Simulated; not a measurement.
## I4/m (COD entry) Ti5Te4, size series (36 atoms): a reference run and its variants

The cell holds 36 atoms: 20 Ti and 16 Te. Cell: a = 10.164 Å, b = 10.164 Å, c = 7.544 Å, α = 90.0°, β = 90.0°, γ = 90.0°. It derives from Ti5Te4 (I4/m, COD entry), repeated 1×1×2. I4/m (COD entry) Ti5Te4 (cell 10.16, 10.16, 3.772, 90, 90, 90), 1 x 1 x 2 conventional cells; every coordinate displaced by a Gaussian of 0.05 Å.

Geometry: as built.

Reference run: Kohn-Sham DFT, PBE, PAW (set soft_2), plane waves, cutoff 750 eV, k-mesh 1×1×2, gaussian smearing of 0.05 eV.

| Property | Result |
| --- | --- |
| r.m.s. force component | 0.4763 eV/Å |
| spacing of highest filled and lowest empty level | 0.005 eV |
| SCF cycles | 11 |
| time | 23 s on 4 threads of Arm Neoverse V2, shared host |

Q: Estimate how much each variant changes the results, and its time and memory.
- support functions medium
- support functions low
- support functions high
- support functions medium, radius 4.0 Å
- support functions medium, radius 4.33 Å
- support functions medium, radius 4.62 Å
- support functions medium, radius 4.95 Å
- support functions medium, radius 5.57 Å
- support functions medium, radius 6.19 Å

Differences are against the run with plane waves at 750 eV (Kohn-Sham DFT, PBE, PAW (set soft_2), plane waves), whose r.m.s. force component is 0.476 eV/Å. Energies are set beside the reference only for runs with its functional, potentials and electron count. Times are for 4 threads of Arm Neoverse V2, shared host.

```
                                    run  Δ force, r.m.s. (meV/Å)  share of r.m.s. force (%)  Δ energy (meV/atom)  cycles     time  host memory (GiB)
                              reference                        -                          -                    -      11     23 s                5.1
               support functions medium                    0.463                     0.0973                0.131      13     65 s                2.3
                  support functions low                    0.488                      0.102                0.132      12     60 s                2.3
                 support functions high                     0.05                     0.0105               -0.168      17  4.3 min                4.8
 support functions medium, radius 4.0 Å                    0.673                      0.141                0.140      13     58 s                2.1
support functions medium, radius 4.33 Å                    0.287                     0.0603                0.123      13     76 s                2.5
support functions medium, radius 4.62 Å                    0.229                     0.0481                0.122      13     97 s                2.8
support functions medium, radius 4.95 Å                    0.219                     0.0459                0.120      14  2.2 min                3.2
support functions medium, radius 5.57 Å                    0.237                     0.0498                0.120      13  3.7 min                4.1
support functions medium, radius 6.19 Å                     0.23                     0.0483                0.120      13  6.4 min                5.3
```

Among numerical settings the force difference runs from 0.05 meV/Å (support functions high) to 0.67 meV/Å (support functions medium, radius 4.0 Å). At 36 atoms the fastest of the runs at a preset level, support functions low, takes 2.7 times the time of plane waves, in 12 SCF cycles against 11. Differences between support functions and plane waves include what basis error the plane-wave run still has. As the radius goes from 4 to 6.19 Å, the force difference goes from 0.67 to 0.23 meV/Å (not steadily; the least is 0.22 at 4.95 Å), and the time from 58 s to 6.4 min. The main run has no spin polarisation, so moments on Ti can't form in it, and no Hubbard term.

[Logs are printed without paths, hosts, clocks, repeated set-up lines and the standing remarks that a program may print on its own settings, such as how far it seeks lower states.]

[Hosts, paths, dates, database ids (printed as entryN), source tags and the programs' standing remarks are cut or masked in the printed files.]
